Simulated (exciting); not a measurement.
Consider BeSe, space group F-43m.

```cif
data_structure
_symmetry_space_group_name_H-M 'P 1'
_symmetry_Int_Tables_number 1
_cell_length_a 3.5850
_cell_length_b 3.5850
_cell_length_c 3.5850
_cell_angle_alpha 60.000
_cell_angle_beta 60.000
_cell_angle_gamma 60.000
_cell_volume 32.58
loop_
_atom_site_label
_atom_site_type_symbol
_atom_site_fract_x
_atom_site_fract_y
_atom_site_fract_z
_atom_site_occupancy
Se1 Se 0.75000 0.75000 0.75000 1
Be2 Be 0.00000 0.00000 0.00000 1
```

Absorber: atom 2, with 4 Se at 2.20 Å (tetrahedral, site symmetry -43m). Method: exciting, all-electron LAPW+lo, LDA, exchange and screened direct term (singlet BSE), 5×5×5 shifted k points, 14 conduction bands, |G+q| up to 3 bohr⁻¹, full RPA screening with nempty = 34, Lorentzian half width 0.45 eV.

The database entry behind the starting cell differs from later determinations by our own check (about 1.3 % short), so it need not match the best structure at ambient conditions.

Q: What does the Be K spectrum look like, and is there a bound core exciton?

Bound core exciton? Undecided on this mesh: the first bright state (over 5 % of the brightest) lies at -0.47 eV from the Kohn–Sham onset; weaker or dark states reach down to -0.59 eV. Maxima (height): 0.0 eV (1.00) and 9.8 eV (0.24).

Energy from the Kohn–Sham onset, core level to the lowest empty state found on the meshes used; Im ε in relative units:

```
E (eV)  Im ε
  -4.0  0.02
  -3.5  0.03
  -3.0  0.04
  -2.5  0.05
  -2.0  0.08
  -1.5  0.13
  -1.0  0.27
  -0.5  0.66
   0.0  1.00
   0.5  0.94
   1.0  0.71
   1.5  0.50
   2.0  0.39
   2.5  0.34
   3.0  0.31
   3.5  0.29
   4.0  0.27
   4.5  0.26
   5.0  0.27
   5.5  0.25
   6.0  0.24
   6.5  0.21
   7.0  0.18
   7.5  0.19
   8.0  0.20
   8.5  0.22
   9.0  0.24
   9.5  0.24
  10.0  0.24
  10.5  0.24
  11.0  0.23
  11.5  0.19
  12.0  0.15
  12.5  0.14
  13.0  0.11
  13.5  0.08
  14.0  0.07
  14.5  0.07
  15.0  0.07
  15.5  0.07
  16.0  0.08
  16.5  0.08
  17.0  0.08
  17.5  0.09
  18.0  0.10
  18.5  0.10
```

Binding energies aren't converged on 125 k points. Exchange and the short-range direct term aren't converged in the kernel cutoff. The zero comes from the shifted mesh, which comes near the band minimum without meeting it. The structure is a published determination, not relaxed.

Measured cost of this study's runs, whether or not they are used above (exciting, LDA, LAPW, BeSe, 2 atoms, k-mesh 5×5×5), all on 2 MPI ranks of Intel Xeon at 2.50GHz (Skylake/Cascade Lake), shared host:

| run | empty bands | runs | wall time |
| --- | --- | --- | --- |
| SCF | – | 2 | 42 to 53 s each |
| core-level BSE | 14 | 1 | 38 min |

Each time is that of one step. Some steps read the files of earlier runs, which need not all be listed here.

[Banner, clock and machine lines of the logs are left out without a mark of their own.]

[Logs are printed without paths, hosts, clocks, repeated set-up lines and the standing remarks that a program may print on its own settings, such as how far it seeks lower states.]

[Hosts, paths, dates, database ids (printed as entryN), source tags and the programs' standing remarks are cut or masked in the printed files.]
